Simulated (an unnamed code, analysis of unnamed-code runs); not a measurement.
# V_S (site 2) in Li9S3N (Pm-3m), charge 0

Wanted: the geometry of V_S (site 2) at charge 0 in Li9S3N (Pm-3m), and the states that it brings. We take a cell of 78 host atoms with 1 S taken out.

Calculated with the unnamed code; plane-wave PAW DFT, PBEsol; relaxation and single points of a defect supercell.

### Step 1. Set-up

The cell holds 77 atoms: 54 Li, 17 S and 6 N. Cell: a = 12.197 Å, b = 7.714 Å, c = 10.909 Å, α = 90.0°, β = 90.0°, γ = 108.4°. It derives from Li9S3N (space group Pm-3m). Nearest the centre at fractional (0.667, 0.833, 0.500): Li3 at 2.48 Å, Li54 at 2.48 Å, Li57 at 2.48 Å, Li9 at 2.48 Å, Li24 at 2.48 Å, Li51 at 2.48 Å, Li44 at 2.48 Å, Li26 at 2.48 Å.

Coordinates:

```xyz
77
Lattice="10.9095 5.4547 0.0000 -5.4547 5.4547 0.0000 0.0000 0.0000 10.9095" Properties=species:S:1:pos:R:3 pbc="T T T"
Li   -1.1835    1.1835    4.2713
Li   -1.1835    6.6382    4.2713
Li    4.2713    6.6382    4.2713
Li    1.1835    1.1835    1.1835
Li    1.1835    6.6382    1.1835
Li    6.6382    6.6382    1.1835
Li   -1.1835    4.2713    4.2713
Li    4.2713    4.2713    4.2713
Li    4.2713    9.7260    4.2713
Li   -4.2713    4.2713    1.1835
Li    1.1835    4.2713    1.1835
Li    6.6382    4.2713    1.1835
Li   -1.1835    1.1835    1.1835
Li   -1.1835    6.6382    1.1835
Li    4.2713    6.6382    1.1835
Li   -1.1835    4.2713    1.1835
Li    4.2713    4.2713    1.1835
Li    4.2713    9.7260    1.1835
Li   -2.7274    2.7274    2.7274
Li    2.7274    2.7274    2.7274
Li    2.7274    8.1821    2.7274
Li   -4.2713    4.2713    4.2713
Li    1.1835    4.2713    4.2713
Li    6.6382    4.2713    4.2713
Li    1.1835    1.1835    4.2713
Li    1.1835    6.6382    4.2713
Li    6.6382    6.6382    4.2713
S    -2.7274    2.7274    0.0000
S     2.7274    2.7274    0.0000
S     2.7274    8.1821    0.0000
S     0.0000    2.7274    2.7274
S     5.4547    2.7274    2.7274
S     5.4547    8.1821    2.7274
S    -2.7274    5.4547    2.7274
S     2.7274    5.4547    2.7274
S     8.1821    5.4547    2.7274
N     0.0000    0.0000    0.0000
N     0.0000    5.4547    0.0000
N     5.4547    5.4547    0.0000
Li   -1.1835    1.1835    9.7260
Li   -1.1835    6.6382    9.7260
Li    4.2713    6.6382    9.7260
Li    1.1835    1.1835    6.6382
Li    1.1835    6.6382    6.6382
Li    6.6382    6.6382    6.6382
Li   -1.1835    4.2713    9.7260
Li    4.2713    4.2713    9.7260
Li    4.2713    9.7260    9.7260
Li   -4.2713    4.2713    6.6382
Li    1.1835    4.2713    6.6382
Li    6.6382    4.2713    6.6382
Li   -1.1835    1.1835    6.6382
Li   -1.1835    6.6382    6.6382
Li    4.2713    6.6382    6.6382
Li   -1.1835    4.2713    6.6382
Li    4.2713    4.2713    6.6382
Li    4.2713    9.7260    6.6382
Li   -2.7274    2.7274    8.1821
Li    2.7274    2.7274    8.1821
Li    2.7274    8.1821    8.1821
Li   -4.2713    4.2713    9.7260
Li    1.1835    4.2713    9.7260
Li    6.6382    4.2713    9.7260
Li    1.1835    1.1835    9.7260
Li    1.1835    6.6382    9.7260
Li    6.6382    6.6382    9.7260
S    -2.7274    2.7274    5.4547
S     2.7274    2.7274    5.4547
S     0.0000    2.7274    8.1821
S     5.4547    2.7274    8.1821
S     5.4547    8.1821    8.1821
S    -2.7274    5.4547    8.1821
S     2.7274    5.4547    8.1821
S     8.1821    5.4547    8.1821
N     0.0000    0.0000    5.4547
N     0.0000    5.4547    5.4547
N     5.4547    5.4547    5.4547
```

Screening for the image-charge correction: ε∞ = 4.54, ε0 = 11.18, from a response run on this crystal (DFPT, PBEsol) at that run's own cell.

The cell's shortest repeat is 7.7 Å.

### Step 2. Relaxing the atoms, PBEsol

Each atom starts 0.03 Å or so off its site in a random direction: a symmetric start keeps its symmetry, and would miss off-centre moves and Jahn–Teller distortions. Forces are taken at the zone centre alone.

q0.relax_smeared/input.yaml

```yaml
crystal:
  lattice:
    - [10.90945604, 5.45472802, 0.0]
    - [-5.45472802, 5.45472802, 0.0]
    - [0.0, 0.0, 5.45472802]
  atoms:
    - { symbol: Li, position: [0.0, 0.21696274, 0.78303726] }
    - { symbol: Li, position: [0.33333333, 0.8836294, 0.78303726] }
    - { symbol: Li, position: [0.66666667, 0.55029607, 0.78303726] }
    - { symbol: Li, position: [0.14464182, 0.07232091, 0.21696274] }
    - { symbol: Li, position: [0.47797516, 0.73898758, 0.21696274] }
    - { symbol: Li, position: [0.81130849, 0.40565425, 0.21696274] }
    - { symbol: Li, position: [0.18869151, 0.59434575, 0.78303726] }
    - { symbol: Li, position: [0.52202484, 0.26101242, 0.78303726] }
    - { symbol: Li, position: [0.85535818, 0.92767909, 0.78303726] }
    - { symbol: Li, position: [0.0, 0.78303726, 0.21696274] }
    - { symbol: Li, position: [0.33333333, 0.44970393, 0.21696274] }
    - { symbol: Li, position: [0.66666667, 0.1163706, 0.21696274] }
    - { symbol: Li, position: [0.0, 0.21696274, 0.21696274] }
    - { symbol: Li, position: [0.33333333, 0.8836294, 0.21696274] }
    - { symbol: Li, position: [0.66666667, 0.55029607, 0.21696274] }
    - { symbol: Li, position: [0.18869151, 0.59434575, 0.21696274] }
    - { symbol: Li, position: [0.52202484, 0.26101242, 0.21696274] }
    - { symbol: Li, position: [0.85535818, 0.92767909, 0.21696274] }
    - { symbol: Li, position: [0.0, 0.5, 0.5] }
    - { symbol: Li, position: [0.33333333, 0.16666667, 0.5] }
    - { symbol: Li, position: [0.66666667, 0.83333333, 0.5] }
    - { symbol: Li, position: [0.0, 0.78303726, 0.78303726] }
    - { symbol: Li, position: [0.33333333, 0.44970393, 0.78303726] }
    - { symbol: Li, position: [0.66666667, 0.1163706, 0.78303726] }
    - { symbol: Li, position: [0.14464182, 0.07232091, 0.78303726] }
    - { symbol: Li, position: [0.47797516, 0.73898758, 0.78303726] }
    - { symbol: Li, position: [0.81130849, 0.40565425, 0.78303726] }
    - { symbol: S, position: [0.0, 0.5, 0.0] }
    - { symbol: S, position: [0.33333333, 0.16666667, 0.0] }
    - { symbol: S, position: [0.66666667, 0.83333333, 0.0] }
    - { symbol: S, position: [0.16666667, 0.33333333, 0.5] }
    - { symbol: S, position: [0.5, 0.0, 0.5] }
    - { symbol: S, position: [0.83333333, 0.66666667, 0.5] }
    - { symbol: S, position: [0.16666667, 0.83333333, 0.5] }
    - { symbol: S, position: [0.5, 0.5, 0.5] }
    - { symbol: S, position: [0.83333333, 0.16666667, 0.5] }
    - { symbol: "N", position: [0.0, 0.0, 0.0] }
    - { symbol: "N", position: [0.33333333, 0.66666667, 0.0] }
    - { symbol: "N", position: [0.66666667, 0.33333333, 0.0] }
  supercell: [1, 1, 2]
  defects: [{ vacancy: 68 }]
basis:
  ecutwfc: 520
  xc_grid: 2
hamiltonian:
  xc: pbesol
kpoints:
  mp_grid: { grid: [1, 1, 1] }
scf:
  occupations: { method: fermi_dirac, width: 0.01 }
  max_iter: 60
output:
  forces: true
  charged_corrections: { epsilon: 4.54, static_epsilon: 11.18 }
relax:
  f_tol: 0.01
  max_steps: 80
  random_displacement: { amplitude: 0.03, seed: 8 }
checkpoint:
  write: "../q0.relax_smeared.run"
  compress: false
  write_wavefunctions: true
  write_every: 100000
```

Command:

```console
dft run input.yaml --threads 4 --pin off --max-ram 7536MiB --backend cpu --events-out ev --progress --plain --runs-dir out
```

Numbers of over 12 decimals in the logs are rounded to 6 here.

Output:

```text
[... repeated set-up lines and file paths are left out, and long positions are rounded to six places ...]
Engine: dft, x86_64-unknown-linux-gnu
Pseudopotentials: kind: paw
Pseudopotential: Li, paw, valence charge 3, recommended cutoff 420 eV (normal), Li.paw
Pseudopotential: S, paw, valence charge 6, recommended cutoff 420 eV (normal), S.paw
Pseudopotential: N, paw, valence charge 5, recommended cutoff 420 eV (normal), N.paw
Functional definition: PBEsol
  exchange = pbesol_x
  correlation = pbesol_c
Crystal: 77 atoms, lattice volume = 973.802 Å³
Basis set: ecut = 520 eV, 26229 PW (Γ), exchange–correlation on 192×120×180 points (8 copies of the dense FFT grid, shifted against one another)
Bands: 224, of which v1, the nominal top of the filled ones, is band 147 counted from 1 (146 counted from 0)
Symmetry: 1 space group operations
k-points: 1
Non-local potential: Li, projectors of the file, l = 0: 3, l = 1: 2, l = 2: 1
Non-local potential: S, projectors of the file, l = 0: 2, l = 1: 2, l = 2: 2
Non-local potential: N, projectors of the file, l = 0: 2, l = 1: 2, l = 2: 1
PAW form: soft (Blöchl's): semilocal exchange-correlation on the pseudo side does not see the compensation charge
PAW frozen core: S, regenerated for the run's functional, and the local potential with it (the file was generated under x = pbe(κ = 0.804, μ = 0.219515), c = pbe(β = 0.066725))
PAW frozen core: N, regenerated for the run's functional, and the local potential with it (the file was generated under x = pbe(κ = 0.804, μ = 0.219515), c = pbe(β = 0.066725))
PAW one-centre angular grid: Li, 110 points (default); XC on 64 Gauss nodes
PAW one-centre angular grid: S, 110 points (default); XC on 64 Gauss nodes
PAW one-centre angular grid: N, 110 points (default); XC on 64 Gauss nodes
Initial density: superposition of atomic densities (neutral atoms: chi_scale 0, normalization atom), corrected by the library's trained network
Initial wavefunctions: pseudopotential atomic-orbital guess
Functional: x = pbesol(κ = 0.804, μ = 0.123457), c = pbesol(β = 0.046)
SCF iter   1: F=—  HF=-28352.006401 eV  |F-HF|=—  |Δ(HF+E_count)|=         —  Δρ=4.91e-3  dr2=2.68e-1  ethr=1.77e-3  ⟨swp⟩=6.0  Hψ=1023  notcnv=0  defer=60
preconditioner: auto → Resta (q_TF=auto, 2.235 Å⁻¹)  ε∞=3.5  [insulator: Δε(μ)=1.544 eV  Ē_g=10.179 eV  σ=0.010 eV  W_gap=1.00  n_scr=176 (ndim 8)  ℏωp=16.2 eV  f_vac=0.000  D(μ)=0.00/eV (n_scr^D=0)  ε∞_Penn≈3.5]
SCF iter   2: F=—  HF=-28351.928123 eV  |F-HF|=—  |Δ(HF+E_count)|=   7.83e-2  Δρ=2.13e-3  dr2=5.58e-2  ethr=9.11e-5  ⟨swp⟩=2.0  Hψ=284  notcnv=0  defer=70
SCF iter   3: F=—  HF=-28351.914044 eV  |F-HF|=—  |Δ(HF+E_count)|=   1.41e-2  Δρ=4.50e-4  dr2=3.55e-3  ethr=1.90e-5  ⟨swp⟩=2.0  Hψ=237  notcnv=0  defer=70
SCF iter   4: F=—  HF=-28351.913745 eV  |F-HF|=—  |Δ(HF+E_count)|=   2.98e-4  Δρ=9.01e-5  dr2=1.37e-4  ethr=1.21e-6  ⟨swp⟩=2.0  Hψ=227  notcnv=0  defer=70
SCF iter   5: F=—  HF=-28351.913916 eV  |F-HF|=—  |Δ(HF+E_count)|=   1.71e-4  Δρ=1.95e-5  dr2=5.51e-6  ethr=4.65e-8  ⟨swp⟩=2.0  Hψ=227  notcnv=0  defer=70
SCF iter   6: F=-28351.913916 eV  HF=-28351.913916 eV  |F-HF|=1.87e-7  |Δ(HF+E_count)|=   7.81e-8  Δρ=4.94e-6  dr2=4.54e-7  ethr=8.50e-10  ⟨swp⟩=4.0  Hψ=553  notcnv=0
SCF 1 converged in 6 iterations: F = -28351.913916 eV  dr2 = 4.54e-7
  greatest PAW one-centre occupation: 1.000 electrons in one spin orbital (limit 2), on the Li atom at site 52 (counted from 0), in its partial waves of l = 0
relax step   1: F+E_penalty+E_count = -28351.91391572 eV  Δ(F+E_penalty+E_count) = +0.000e0 eV  max|allowed force component| = 2.925e-1 eV/Å  Δτ_max = 0.0000 Å  (6 SCF iters, dr2 threshold 2.50e-6 eV, accepted)
[... the SCF cycles and remarks between the steps are left out from here to the last step ...]
relax step   2: F+E_penalty+E_count = -28352.09748142 eV  Δ(F+E_penalty+E_count) = -1.836e-1 eV  max|allowed force component| = 1.732e-1 eV/Å  Δτ_max = 0.1461 Å  (6 SCF iters, dr2 threshold 5.35e-6 eV, accepted)
relax step   3: F+E_penalty+E_count = -28352.06228675 eV  Δ(F+E_penalty+E_count) = +3.519e-2 eV  max|allowed force component| = 1.755e-1 eV/Å  Δτ_max = 0.0598 Å  (6 SCF iters, dr2 threshold 1.88e-6 eV, rejected (line search))
relax step   4: F+E_penalty+E_count = -28352.13492598 eV  Δ(F+E_penalty+E_count) = -3.744e-2 eV  max|allowed force component| = 6.003e-2 eV/Å  Δτ_max = 0.0298 Å  (6 SCF iters, accepted)
relax step   5: F+E_penalty+E_count = -28352.14003777 eV  Δ(F+E_penalty+E_count) = -5.112e-3 eV  max|allowed force component| = 1.145e-2 eV/Å  Δτ_max = 0.0248 Å  (6 SCF iters, dr2 threshold 4.33e-7 eV, accepted)
SCF iter   1: F=—  HF=-28352.140191 eV  |F-HF|=—  |Δ(HF+E_count)|=         —  Δρ=2.16e-4  dr2=4.80e-4  ethr=2.13e-6  ⟨swp⟩=6.0  Hψ=564  notcnv=0  defer=70
SCF iter   2: F=—  HF=-28352.140154 eV  |F-HF|=—  |Δ(HF+E_count)|=   3.73e-5  Δρ=1.11e-4  dr2=1.16e-4  ethr=1.63e-7  ⟨swp⟩=1.0  Hψ=258  notcnv=0  defer=71
SCF iter   3: F=—  HF=-28352.140127 eV  |F-HF|=—  |Δ(HF+E_count)|=   2.72e-5  Δρ=1.33e-5  dr2=2.42e-6  ethr=3.96e-8  ⟨swp⟩=2.0  Hψ=227  notcnv=0  defer=71
SCF iter   4: F=—  HF=-28352.140200 eV  |F-HF|=—  |Δ(HF+E_count)|=   7.28e-5  Δρ=3.25e-6  dr2=1.11e-7  ethr=8.22e-10  ⟨swp⟩=2.0  Hψ=298  notcnv=0  defer=71
iter 5 did not close the SCF: its close was put off for the readings that it lacked (scf_convergence_deferred on its scf_iter line)
SCF iter   5: F=-28352.140200 eV  HF=-28352.140200 eV  |F-HF|=3.47e-9  |Δ(HF+E_count)|=   2.65e-8  Δρ=9.14e-7  dr2=9.35e-9  ethr=3.79e-11  ⟨swp⟩=2.0  Hψ=225  notcnv=0  defer=71
SCF iter   6: F=-28352.140200 eV  HF=-28352.140200 eV  |F-HF|=2.18e-11  |Δ(HF+E_count)|=  4.73e-10  Δρ=1.89e-7  dr2=3.92e-10  ethr=3.18e-12  ⟨swp⟩=1.0  Hψ=455  notcnv=0
SCF 6 converged in 6 iterations: F = -28352.140200 eV  dr2 = 3.92e-10
relax step   6: F+E_penalty+E_count = -28352.14019959 eV  Δ(F+E_penalty+E_count) = -1.618e-4 eV  max|allowed force component| = 6.287e-3 eV/Å  Δτ_max = 0.0073 Å  (6 SCF iters, accepted)
NSCF: frozen V_eff on 1 k-points
the band table was solved once a step of the walk had ended and its energy, with any forces and stress, was formed, with the checks that follow a solve (946 applications of the Hamiltonian). They found nothing against the state; [...]
SCF converged after 6 iterations
Free energy (F): -28352.140200 eV
Harris-Foulkes:  -28352.140200 eV  (|F-HF|=2.18e-11)
Internal energy: -28352.140200 eV  (E = F + TS)
E sigma→0 (E₀):  -28352.140200 eV
Fermi energy:    5.229733 eV
--- Per-component energies (eV) ---
  E_band       = -4498.589392
  E_kinetic    = 3837.848032
  E_local      = -9819.730150  (includes V_loc(G=0)·N_el)
  E_nonlocal   = -1030.081379
  E_hartree    = 3040.256589
  E_xc         = -2603.193129
  E_vxc        = -2736.917823  (∫ρ·V_xc dr)
  E_paw        = -11724.446069  (= ΣΔE_a)
  E_vpaw       = -830.215533  (= ΣTr[D̂ρ^β])
  E_aug_tail   = -0.005956  (compensation charges beyond the density's cutoff)
  E_ewald      = -10054.009869
  E_core_change = 1.221731  (= ΣΔE_core)
  E_smearing   = -0.000000  (= −TS)
  E_closure    = 0.000000  (closes the sum)
  Σ components = -28352.140200   (vs F -28352.140200, Δ=0.00e0)
--- Forces (eV/Å), atoms counted from 1 ---
  atom   1  Li    -0.00199276    -0.00219829    -0.00224911
  atom   2  Li     0.00589154    -0.00130782    -0.00111255
  atom   3  Li    -0.00337335     0.00429442    -0.00153443
  [... 5 atoms left out ...]
  atom   9  Li    -0.00060828     0.00335325    -0.00007902
  [... 11 atoms left out ...]
  atom  21  Li     0.00140881     0.00037592    -0.00155992
  [... 2 atoms left out ...]
  atom  24  Li    -0.00495951    -0.00369528    -0.00197155
  [... 1 atom left out ...]
  atom  26  Li    -0.00384627     0.00408925     0.00029978
  [... 17 atoms left out ...]
  atom  44  Li     0.00171024     0.00096201    -0.00069986
  [... 6 atoms left out ...]
  atom  51  Li     0.00485189    -0.00549785     0.00265334
  [... 2 atoms left out ...]
  atom  54  Li     0.00517404     0.00369843     0.00185280
  [... 2 atoms left out ...]
  atom  57  Li    -0.00256334    -0.00101314    -0.00208437
  [... 2 atoms left out ...]
  atom  60  Li    -0.00132715     0.00138596     0.00364745
  [... 17 atoms left out ...]
  max |Σ_I F_I| component: 2.82e-6 eV/Å
--- Band table (eV) ---
  k-point 0: bands = ["-41.8059", "-41.8049", "-41.8023", "-41.8015", [... 216 left out ...] "11.3730", "11.6007", "11.6453", "11.6761"]
--- Relaxed structure (6 steps of the walk, 5 accepted, 0 SCFs on fresh bases) ---
  F+E_penalty+E_count = -28352.14019959 eV   max|allowed force component| = 6.287e-3 eV/Å
  atoms:
    - { symbol: Li, position: [-0.001786, 0.216792, 0.392842] }
    - { symbol: Li, position: [0.334789, 0.885193, 0.392828] }
    - { symbol: Li, position: [0.666582, 0.549258, 0.387792] }
    [... 5 atoms left out ...]
    - { symbol: Li, position: [0.854172, 0.927368, 0.388630] }
    [... 11 atoms left out ...]
    - { symbol: Li, position: [0.666536, 0.833657, 0.237400] }
    [... 2 atoms left out ...]
    - { symbol: Li, position: [0.666711, 0.117898, 0.387927] }
    [... 1 atom left out ...]
    - { symbol: Li, position: [0.478845, 0.739693, 0.388584] }
    [... 17 atoms left out ...]
    - { symbol: Li, position: [0.478720, 0.739765, 0.611529] }
    [... 6 atoms left out ...]
    - { symbol: Li, position: [0.666618, 0.118194, 0.612076] }
    [... 2 atoms left out ...]
    - { symbol: Li, position: [0.666394, 0.549440, 0.611939] }
    [... 2 atoms left out ...]
    - { symbol: Li, position: [0.854447, 0.927680, 0.611601] }
    [... 2 atoms left out ...]
    - { symbol: Li, position: [0.666570, 0.833650, 0.762393] }
    [... 17 atoms left out ...]
```

It took 20 s on 4 threads of Intel Xeon Platinum 8488C (Sapphire Rapids), shared host; peak memory 1.4 GiB; 73 s of CPU time.

Step by step:

| step | energy less that of the first step (eV) | largest force component (eV/Å) |
| --- | --- | --- |
| 1 | 0.0000 | 0.2925 |
| 2 | -0.1836 | 0.1732 |
| 3 | -0.1484 | 0.1755 |
| 4 | -0.2210 | 0.0600 |
| 5 | -0.2261 | 0.0115 |
| 6 | -0.2263 | 0.0063 |

Relaxation step 3 was tried and not accepted.

The atoms that moved most (Å, from the sites as typed, ahead of the random displacement, the mean shift of all atoms taken out):

| atom | dx | dy | dz | length |
| --- | --- | --- | --- | --- |
| Li21 | 0.000 | 0.000 | -0.137 | 0.137 |
| Li60 | 0.000 | 0.000 | 0.136 | 0.136 |
| Li3 | 0.008 | -0.008 | -0.040 | 0.042 |
| Li51 | -0.007 | 0.008 | 0.040 | 0.041 |
| Li24 | -0.005 | 0.007 | -0.039 | 0.040 |
| Li54 | 0.005 | -0.008 | 0.038 | 0.039 |
| Li57 | -0.007 | -0.006 | 0.035 | 0.036 |
| Li44 | 0.007 | 0.007 | 0.034 | 0.035 |

The largest force component ends at 0.0063 eV/Å, within the tolerance of 0.01 eV/Å. The energy fell by 0.23 eV, counted from the randomly displaced start.

The atoms nearest to the centre after the run:

| atom | distance (Å) |
| --- | --- |
| Li9 | 2.487 |
| Li26 | 2.490 |
| Li57 | 2.491 |
| Li44 | 2.492 |
| Li54 | 2.507 |
| Li3 | 2.510 |
| Li24 | 2.513 |
| Li51 | 2.515 |

(Continued in part 2 of 2.)

[Logs are printed without paths, hosts, clocks, repeated set-up lines and the standing remarks that a program may print on its own settings, such as how far it seeks lower states.]

[Hosts, paths, dates, database ids (printed as entryN), source tags and the programs' standing remarks are cut or masked in the printed files.]

[A defect's name tells the site on which it was built; relaxed atoms can leave that site.]

[For some hosts the program warned that the k-mesh of the response run may be too coarse for force constants and the static dielectric constant; such warnings are not shown here.]
